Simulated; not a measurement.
# V_C-Sb_C in C (Fd-3m), charge −1, part 2 of 2

One charge state (−1) of a complex in C (Fd-3m), run in a cell of 128 host atoms with 1 site emptied and Sb put on another atom's site.

Plane-wave PAW DFT, PBEsol; relaxation and single points of a defect supercell at fixed charge in a uniform background.

So far: Set-up; Relaxation, PBEsol.

**3. Levels and charges at this geometry**

Level of this step: plane-wave PAW DFT, PBEsol; single point of a charged defect supercell on the structure relaxed with PBEsol; PAW set soft_1.

Defect states can disperse in a cell of this size, so the energy is taken again at a 2×2×2 shifted mesh, on the relaxed structure. This run also reports how far each state near the gap is spread, and the spin density at the nuclei.

The sampling is now a 2×2×2 shifted mesh.

qm1_M2.point/input.yaml

```yaml
crystal:
  checkpoint: "../qm1_M2.relax.run"
  host: checkpoint
total_charge: -1
basis:
  ecutwfc: 420
  xc_grid: 2
hamiltonian:
  xc: pbesol
  pseudopotentials: { kind: paw, paw: { folder: soft_1 }, xc_functional: pbe }
kpoints:
  mp_grid: { grid: [2, 2, 2], shift: [0.5, 0.5, 0.5] }
magnetization:
  spin_polarized: true
  initial_magnetization: 2
  spin_locking: { lock_magnetization: hard }
scf:
  occupations: { method: fermi_dirac, width: 0.01 }
  max_iter: 80
output:
  forces: true
  eigenvalues: true
  charged_corrections:
    epsilon: 5.87
    static_epsilon: 5.87
    defect_position: [0.40625, 0.53125, 0.53125]
  eigenstates: { localisation: true }
  populations: true
  efg: {}
  band_densities: [{ bands: [v1, v1] }, { bands: [c1, c1] }]
  write_density: true
  write_potential: true
  volumetric_format: npy
checkpoint:
  read: "../qm1_M2.relax.run"
  write: "../qm1_M2.point.run"
  compress: false
  write_wavefunctions: false
  write_every: 100000
```

Command:

```bash
> dft run input.yaml --threads 4 --pin off --max-ram 15073MiB --backend cpu --events-out ev --progress --plain --runs-dir out
```

Numbers of over 12 decimals in the logs are rounded to 6 here.

The program printed:

```text
[...]
crystal.checkpoint: the structure is that of <dir>, a `relax` run, at its step 9: its result, under pbesol at a charge of -1 e; 127 atoms read, 0 with a starting moment; crystal.structure_sha256 for this input is
Sb: output.efg is read without spin–orbit coupling, which moves field gradients at and beside such atoms by some per cent and up to a factor of two; PAW files take it under magnetization.noncollinear and magnetization.spin_orbit
[...]
Crystal: 127 atoms, lattice volume = 718.100 Å³
Basis set: ecut = 420 eV, 14163 PW (Γ), exchange–correlation on 144×144×144 points (8 copies of the dense FFT grid, shifted against one another)
Bands: 388, of which v1, the nominal top of the filled ones, is band 260 counted from 1 (259 counted from 0)
Symmetry: 1 space group operations
[...]
k-points: 4 of 8 (time reversal used)
[...]
Starting moments: Σ|m| = 2 μB on 127 of 127 sites; this step starts from the density that it was given
[...]
iter 1 solved again at ethr=6.30e-5 eV; its pass at ethr=3.10e-3 eV (dr2=3.28e-1 eV) is discarded
SCF iter   1: F=—  HF=-37460.054061 eV  |F-HF|=—  |Δ(HF+E_count)|=         —  Δρ=4.83e-3 (↑1.76e-3 ↓4.83e-3)  dr2=3.25e-1  dr2_m=4.17e-2  M=2.000 μB ∫|m|=2.011 μB  β_m=0.30  ethr=6.30e-5  ⟨swp⟩=10.1  Hψ=21443  notcnv=0  defer=4
[...]
spin=Collinear: Kerker preconditioning applied to the charge; magnetization (m = ρ↑ − ρ↓) channel mixes plain (no charge-response kernel on spin).
SCF iter   2: F=—  HF=-37460.035851 eV  |F-HF|=—  |Δ(HF+E_count)|=   1.82e-2  Δρ=2.42e-3 (↑1.41e-3 ↓2.42e-3)  dr2=1.00e-1  dr2_m=1.30e-2  M=2.000 μB ∫|m|=2.008 μB  β_m=0.46  ethr=6.25e-5  ⟨swp⟩=2.5  Hψ=3644  notcnv=0  defer=30
[...]
SCF iter  10: F=-37460.024230 eV  HF=-37460.024230 eV  |F-HF|=2.47e-10  |Δ(HF+E_count)|=  3.49e-10  Δρ=1.84e-7 (↑9.33e-8 ↓1.84e-7)  dr2=4.43e-10  dr2_m=6.20e-11  M=2.000 μB ∫|m|=2.006 μB  ethr=2.65e-12  ⟨swp⟩=7.0  Hψ=13556  notcnv=0
SCF 1 converged in 10 iterations: F = -37460.024230 eV  dr2 = 4.43e-10
[...]
SCF converged after 10 iterations
Stability checked in part: among states of this total moment the steps that led to this state did not find it unstable. No probe was made; neither looks for a lower state of another moment (fixed_total_moment; see scf.lower_state_search)
Magnetization: 2.0000 μB (261.0000 up, 259.0000 down)
Absolute magnetization: 2.0063 μB (∫|ρ↑−ρ↓|, with the PAW one-centre terms)
[...]
Per-site moments (μB) at R_I (Å): [(0.00265651, 0.632271), (0.0027503, 0.633420), (0.00270604, 0.632024), [... 124 left out ...]
Free energy (F): -37460.024230 eV
[...]
Internal energy: -37460.019055 eV  (E = F + TS)
E sigma→0 (E₀):  -37460.021642 eV
Entropy (-TS):   -0.005175 eV (-0.041 meV/atom)
Fermi energy:    16.418306 (↑ 18.129176, ↓ 14.672231) eV
[...]
--- Forces (eV/Å), atoms counted from 1 ---
  atom   1  C     -0.07053464     0.07094939     0.15808018
  atom   2  C     -0.03916369    -0.01271301    -0.08381536
  [... 45 atoms left out ...]
  atom  48  C      0.17666921    -0.10392042    -0.13130124
  [... 4 atoms left out ...]
  atom  53  C     -0.05403469    -0.18043222    -0.24179903
  atom  54  Sb     0.00700154     0.02083929    -0.02144413
  atom  55  C     -0.03562289    -0.22980503    -0.26187296
  [... 5 atoms left out ...]
  atom  61  C     -0.39825703     0.02897232    -0.02883422
  [... 16 atoms left out ...]
  atom  78  C      0.03608366     0.26486675     0.22362048
  atom  79  C     -0.17712991     0.12239691     0.11204821
  [... 4 atoms left out ...]
  atom  84  C      0.38144836     0.02505731    -0.01888456
  atom  85  C      0.05620288     0.23889081     0.17619168
  [... 4 atoms left out ...]
  atom  90  C     -0.09307887    -0.05305549    -0.04346569
  [... 37 atoms left out ...]
  max |Σ_I F_I| component: 1.65e-6 eV/Å
--- PAW observables at the nuclei: V_zz in 10²¹ V/m², potentials from the cell's mean, atoms counted from 1 ---
  [... 94 lines on atoms farther from the defect left out ...]
  atom  48  C  V_zz =    -0.321915   η = 0.8711   by run symmetry: allowed
            electrostatic potential = -419.634626 V   contact ρ = 860.093924 e/Å³   contact ρ_s (e/Å³): all electrons +0.060280, valence +0.067709
  [... 8 lines on atoms farther from the defect left out ...]
  atom  53  C  V_zz =    -2.363886   η = 0.0151   by run symmetry: allowed
[...]
atom  54  Sb V_zz =    +2.623308   η = 0.9979   by run symmetry: allowed
[...]
atom  55  C  V_zz =    -2.054580   η = 0.0488   by run symmetry: allowed
[...]
atom  61  C  V_zz =    -2.021800   η = 0.0647   by run symmetry: allowed
[...]
atom  78  C  V_zz =    -2.053385   η = 0.0483   by run symmetry: allowed
[...]
atom  79  C  V_zz =    -0.321897   η = 0.8668   by run symmetry: allowed
[...]
atom  84  C  V_zz =    -2.025902   η = 0.0641   by run symmetry: allowed
[...]
atom  85  C  V_zz =    -2.364248   η = 0.0146   by run symmetry: allowed
[...]
atom  90  C  V_zz =    -0.355808   η = 0.3786   by run symmetry: allowed
[...]
--- Charged-cell corrections in eV (Makov–Payne, q = -1.000 e, ε = 5.870) ---
[...]
E_corr1          = +0.395605  (monopole, q²α_M/2εL)
[...]
--- Band table (eV; the first three rows and the last of 8) ---
[...]
[... further k-points left out ...]
--- Löwdin populations: 127 sites ---
  site symbol       q [e]    m [muB]
     0      C      3.9939     0.0066
     1      C      3.9939     0.0063
  [... 45 atoms left out ...]
    47      C      3.9987     0.0091
  [... 4 atoms left out ...]
    52      C      4.2731     0.1053
    53     Sb     13.4032     0.0327
    54      C      4.2562     0.1456
  [... 5 atoms left out ...]
    60      C      4.2521     0.1524
  [... 16 atoms left out ...]
    77      C      4.2562     0.1456
    78      C      3.9987     0.0091
  [... 4 atoms left out ...]
    83      C      4.2525     0.1517
    84      C      4.2731     0.1054
  [... 4 atoms left out ...]
    89      C      4.0002     0.0095
  [... 37 atoms left out ...]
  spilling = 0.003460 (of n_electrons = 520.000000)
--- Band densities, each state counted as filled ---
  window                                       electrons  max residual (eV)  cut levels
  bands: [v1, v1]                    1.000000 + 1.000000             1.8e-4           0
  bands: [c1, c1]                    1.000000 + 1.000000             9.6e-5           0
```

It took 4.3 min on 4 threads of Arm Neoverse V2, shared host; peak memory 5.6 GiB; 16 min of CPU time.

Reading the cycles: dr2 is the Hartree energy of the density residual (eV), the measure of convergence; HF is the Harris–Foulkes estimate of the energy, which meets the free energy F at convergence.

Under PBEsol at a 2×2×2 shifted mesh the largest force component on this structure is 0.40 eV/Å, so it isn't at rest in these settings.

From eigenstates.tsv, first k-point; energies on the run's zero. The participation number counts the atoms that a state is spread over, of 127; bands count from 0.

```csv
spin,band,energy (eV),occupation,participation,largest share on,share
down,253,12.575,1.00,95.5,Sb54,0.03
down,254,12.809,1.00,32.9,Sb54,0.08
down,255,12.969,1.00,101.5,C53,0.03
down,256,13.263,1.00,107.0,C61,0.02
down,257,13.424,1.00,120.1,C44,0.01
down,258,14.637,0.97,13.2,C53,0.18
down,259,15.044,0.00,14.3,C61,0.13
down,260,18.213,0.00,116.8,Sb54,0.02
down,261,18.287,0.00,120.2,Sb54,0.02
down,262,18.327,0.00,113.1,Sb54,0.02
down,263,18.361,0.00,117.3,C15,0.01
up,254,12.677,1.00,37.6,Sb54,0.07
up,255,12.925,1.00,106.1,C53,0.03
up,256,13.216,1.00,103.6,C61,0.02
up,257,13.405,1.00,119.8,C44,0.01
up,258,14.429,1.00,14.1,C53,0.17
up,259,14.789,1.00,15.7,C61,0.12
up,260,18.176,0.01,112.4,Sb54,0.03
up,261,18.253,0.00,117.8,Sb54,0.02
up,262,18.293,0.00,111.2,Sb54,0.03
up,263,18.334,0.00,118.5,C37,0.01
up,264,18.344,0.00,117.2,Sb54,0.02
```

Löwdin populations of the atoms near the centre, and their excess over far atoms of the same element, which can also hold differences between inequivalent host sites (the log counts sites from 0):

| atom | distance from the centre (Å) | electrons | excess |
| --- | --- | --- | --- |
| Sb54 | 0.01 | 13.403 | - |
| C85 | 2.06 | 4.273 | 0.279 |
| C78 | 2.07 | 4.256 | 0.262 |
| C53 | 2.07 | 4.273 | 0.279 |
| C55 | 2.07 | 4.256 | 0.262 |
| C84 | 2.09 | 4.252 | 0.258 |
| C61 | 2.09 | 4.252 | 0.258 |
| C79 | 2.68 | 3.999 | 0.005 |

The largest moments in the atoms' spheres: C61 0.07, C84 0.07, C78 0.07, C55 0.07, C85 0.05, C53 0.05 μB.

Isotropic hyperfine couplings from the contact spin densities (Fermi contact term with core polarisation, no dipolar part), the largest:

```
atom  isotope  distance from the centre (Å)  contact spin density (e/Å³)  A (MHz)
Sb54    121Sb                          0.01                         9.95    794.1
 C61      13C                          2.09                        0.249     20.8
 C84      13C                          2.09                        0.249     20.7
 C78      13C                          2.07                        0.241     20.1
 C55      13C                          2.07                        0.241     20.1
 C85      13C                          2.06                        0.231     19.3
 C53      13C                          2.07                        0.231     19.2
 C21      13C                          4.43                        0.123     10.2
C117      13C                          4.42                        0.122     10.2
C101      13C                          4.42                        0.118      9.8
```

Spin density in the ac plane at fractional y = 0.531, through the centre, with atoms of C and Sb within 0.45 Å of it.

Values in units of 1e-2 e/Å³, 13 rows by 16 columns, each cell a mean:
```
1.6 0.3 0.1 0.6 1.4 0.3 0.1 0.2 0.3 0.2 0.1 0.2 0.2 0.1 0.2 1.0
0.8 0.5 0.6 0.6 0.4 0.7 0.1 0.2 0.4 0.4 0.1 0.1 0.3 0.3 0.1 0.2
0.2 0.1 0.2 1.8 0.8 0.1 0.2 0.4 0.9 0.7 0.1 0.1 0.2 0.3 0.1 0.2
0.5 0.1 0.3 5.2 9.5 1.5 0.1 0.2 0.2 0.2 0.1 0.1 0.2 0.1 0.1 0.3
0.2 0.2 0.2 1.0 3.0 1.8 0.6 0.6 1.3 1.2 0.6 0.2 0.2 0.2 0.1 0.2
0.6 0.4 0.2 2.3 1.4 1.0 1.2 1.1 5.1 5.2 0.7 0.4 0.9 0.9 0.3 0.6
1.1 0.4 0.6 3.0 6.8 1.6 1.2 1.2 0.8 2.2 0.6 0.2 0.5 0.7 0.3 0.6
0.2 0.1 0.3 1.0 1.1 0.7 0.5 1.3 3.4 1.9 0.4 0.1 0.2 0.2 0.1 0.2
0.2 0.2 0.1 0.2 0.3 0.2 0.1 0.5 6.5 8.6 0.9 0.1 0.5 0.5 0.1 0.1
0.3 0.1 0.1 0.4 1.0 0.6 0.2 0.2 0.4 1.8 0.7 0.0 0.2 0.2 0.1 0.2
0.3 0.2 0.1 0.3 0.4 0.2 0.1 0.5 0.7 0.4 0.8 0.5 0.9 0.4 0.1 0.2
0.2 0.2 0.1 0.1 0.2 0.3 0.1 0.2 1.1 1.1 0.1 0.1 1.1 1.5 0.3 0.1
0.2 0.0 0.0 0.3 0.4 0.2 0.1 0.2 0.3 0.4 0.1 0.0 0.1 0.4 0.3 0.5
```
Columns run along a (10.1 Å), rows up along c (10.1 Å). Atoms in or near the plane, at fractional coordinates: C at (0.00, 0.00), C at (0.06, 0.06), C at (0.00, 0.25), C at (0.06, 0.31), C at (0.00, 0.50), C at (0.07, 0.56), C at (0.00, 0.75), C at (0.07, 0.81), C at (0.25, 0.00), C at (0.31, 0.06), C at (0.25, 0.25), C at (0.31, 0.31), C at (0.25, 0.49), Sb at (0.41, 0.53) and more.

Electrostatic potential energy in the ac plane at fractional y = 0.531, through the centre, with atoms of C and Sb within 0.45 Å of it. With pseudopotentials it is smooth inside the atoms' cores, unlike the true potential.

Ten even steps from '0' (-40 eV) to '9' (14 eV), each cell a mean:
```
0489972048996104899610489971
5689997568999755899975589997
7569999646899964699997579999
6115888510489861058996115899
6302654531275453027656302665
2655750266674015667402655740
0489984358997203899720489972
5589999888999866899975689997
7579999976568974589997579999
6115999963224772048986115899
6302788973222476336556302765
2655642575222268877302655740
0489861168532358999610489961
5689996468875579999975689997
6579999657999888999996579999
5115998511699973489985016999
6302766620277663037656303765
2655730254474125446302666730
0489961048996104888610489961
5689997458999645899975689997
6569999657999975799997579999
5115898511599861169996115999
6302755630276563027666302665
2665730155573026557402655740
```
Columns run along a (10.1 Å; values clipped at the 3rd and 97th percentile), rows up along c (10.1 Å). Atoms in or near the plane, at fractional coordinates: C at (0.00, 0.00), C at (0.06, 0.06), C at (0.00, 0.25), C at (0.06, 0.31), C at (0.00, 0.50), C at (0.07, 0.56), C at (0.00, 0.75), C at (0.07, 0.81), C at (0.25, 0.00), C at (0.31, 0.06), C at (0.25, 0.25), C at (0.31, 0.31), C at (0.25, 0.49), Sb at (0.41, 0.53) and more.

Valence density in the ac plane at fractional y = 0.531, through the centre, with atoms of C and Sb within 0.45 Å of it. It is the smooth field of the valence electrons, not physical close to the nuclei.

Values in units of 1e0 e/Å³, 13 rows by 16 columns, each cell a mean:
```
1.6 0.7 0.4 1.0 1.6 0.7 0.4 1.1 1.6 0.7 0.4 1.1 1.6 0.7 0.4 1.1
1.4 1.2 0.5 0.5 1.5 1.3 0.4 0.5 1.4 1.2 0.4 0.4 1.4 1.2 0.4 0.4
1.5 1.6 1.5 1.4 1.6 1.6 1.4 1.4 1.6 1.6 1.4 1.3 1.5 1.6 1.4 1.2
1.6 0.8 0.6 1.1 1.4 0.8 0.6 1.2 1.7 0.8 0.6 1.3 1.6 0.8 0.7 1.3
1.4 1.0 0.2 0.2 0.6 0.9 0.7 0.6 1.4 1.1 0.3 0.5 1.4 1.0 0.3 0.5
1.5 1.7 1.1 0.6 0.5 3.2 8.6 2.7 1.1 1.5 1.3 1.0 1.5 1.6 1.2 1.0
1.6 1.0 1.1 1.5 1.3 1.3 6.8 5.3 0.7 0.5 0.8 1.5 1.6 1.0 1.0 1.5
1.5 0.8 0.3 0.8 1.5 0.8 0.5 0.8 0.7 0.3 0.2 0.6 1.5 0.7 0.2 0.6
1.4 1.5 0.9 0.7 1.5 1.5 0.8 0.6 1.3 1.3 0.8 0.7 1.4 1.5 0.9 0.7
1.6 1.2 1.3 1.6 1.7 1.3 1.3 1.6 1.7 1.4 1.4 1.6 1.6 1.2 1.2 1.6
1.5 0.7 0.3 0.9 1.6 0.7 0.3 0.9 1.6 0.8 0.4 0.9 1.5 0.7 0.3 0.8
1.4 1.4 0.6 0.6 1.4 1.4 0.6 0.5 1.4 1.4 0.6 0.5 1.3 1.4 0.6 0.5
1.6 1.4 1.4 1.5 1.7 1.5 1.4 1.5 1.7 1.5 1.4 1.5 1.6 1.5 1.5 1.5
```
Columns run along a (10.1 Å), rows up along c (10.1 Å). Atoms in or near the plane, at fractional coordinates: C at (0.00, 0.00), C at (0.06, 0.06), C at (0.00, 0.25), C at (0.06, 0.31), C at (0.00, 0.50), C at (0.07, 0.56), C at (0.00, 0.75), C at (0.07, 0.81), C at (0.25, 0.00), C at (0.31, 0.06), C at (0.25, 0.25), C at (0.31, 0.31), C at (0.25, 0.49), Sb at (0.41, 0.53) and more.

From the caveats of place-levels on the PBEsol run of this state at a 2×2×2 shifted mesh, each cut to its opening words:

- charge −1 (2 μB): it parts from the run at its places by a charge that spreads by about 3 Å along one vector (1.4 Å or more is wide), by its potential at epsilon 5.87, taken for [...]
- charge −1 (2 μB): its moments are held at its close (magnetization.spin_locking), by a field of 1.728 eV a Bohr magneton, and its energy and levels are of the state that this [...]

**4. What came out**

```json
{
 "charge": "−1",
 "total moment": "2.00 μB, locked in the input",
 "energy over the lowest state of this charge, uncorrected": "3.23 eV",
 "energy gained in the first finished relaxation of this state as set up": "26.77 eV, from the randomly displaced start",
 "largest displacement from the ideal sites": "0.76 Å",
 "atoms nearest to the centre": "Sb 0.01, C 2.06, C 2.07, C 2.07, C 2.07, C 2.09, C 2.09 Å",
 "correction by place-levels, image charge and alignment (PBEsol)": "0.02 eV",
 "states at the filling edge": "filled in part"
}
```

In words: At charge −1 the cell relaxes by 26.77 eV from its start (a figure that depends in part on that start) in its first finished relaxation; after the last one (PBEsol) atoms stand up to 0.76 Å from the ideal sites. place-levels (PBEsol) holds charge −1 at 0 μB (lowest) and 2 μB (3.16 eV over the lowest), and puts (0/−1) at 1.39 eV and (−1/−2) at 4.04 eV (with band filling) above the valence top, with a gap of 4.02 eV. Another run of this charge, with another spin or start, lies 3.23 eV lower under PBEsol at a 2×2×2 shifted mesh, so this is not the ground state. The energy fell by 26.770 eV from the randomly displaced start; against the sites as typed, Sb54 ends farthest off, by 0.76 Å, once the mean shift is taken out. Under PBEsol at a 2×2×2 shifted mesh, some levels at the filling edge are filled in part, under a smearing of 0.01 eV. What this leaves open: PBEsol makes the gap too small and tends to spread out bound carriers; spin–orbit coupling, which can matter with heavy atoms, is left out; force components of up to 0.40 eV/Å remain in a run at the final settings.

[Logs are printed without paths, hosts, clocks, repeated set-up lines and the standing remarks that a program may print on its own settings, such as how far it seeks lower states.]

[Hosts, paths, dates, database ids (printed as entryN), source tags and the programs' standing remarks are cut or masked in the printed files.]

[A defect's name tells the site on which it was built; relaxed atoms can leave that site.]

[For some hosts the program warned that the k-mesh of the response run may be too coarse for force constants and the static dielectric constant; such warnings are not shown here.]
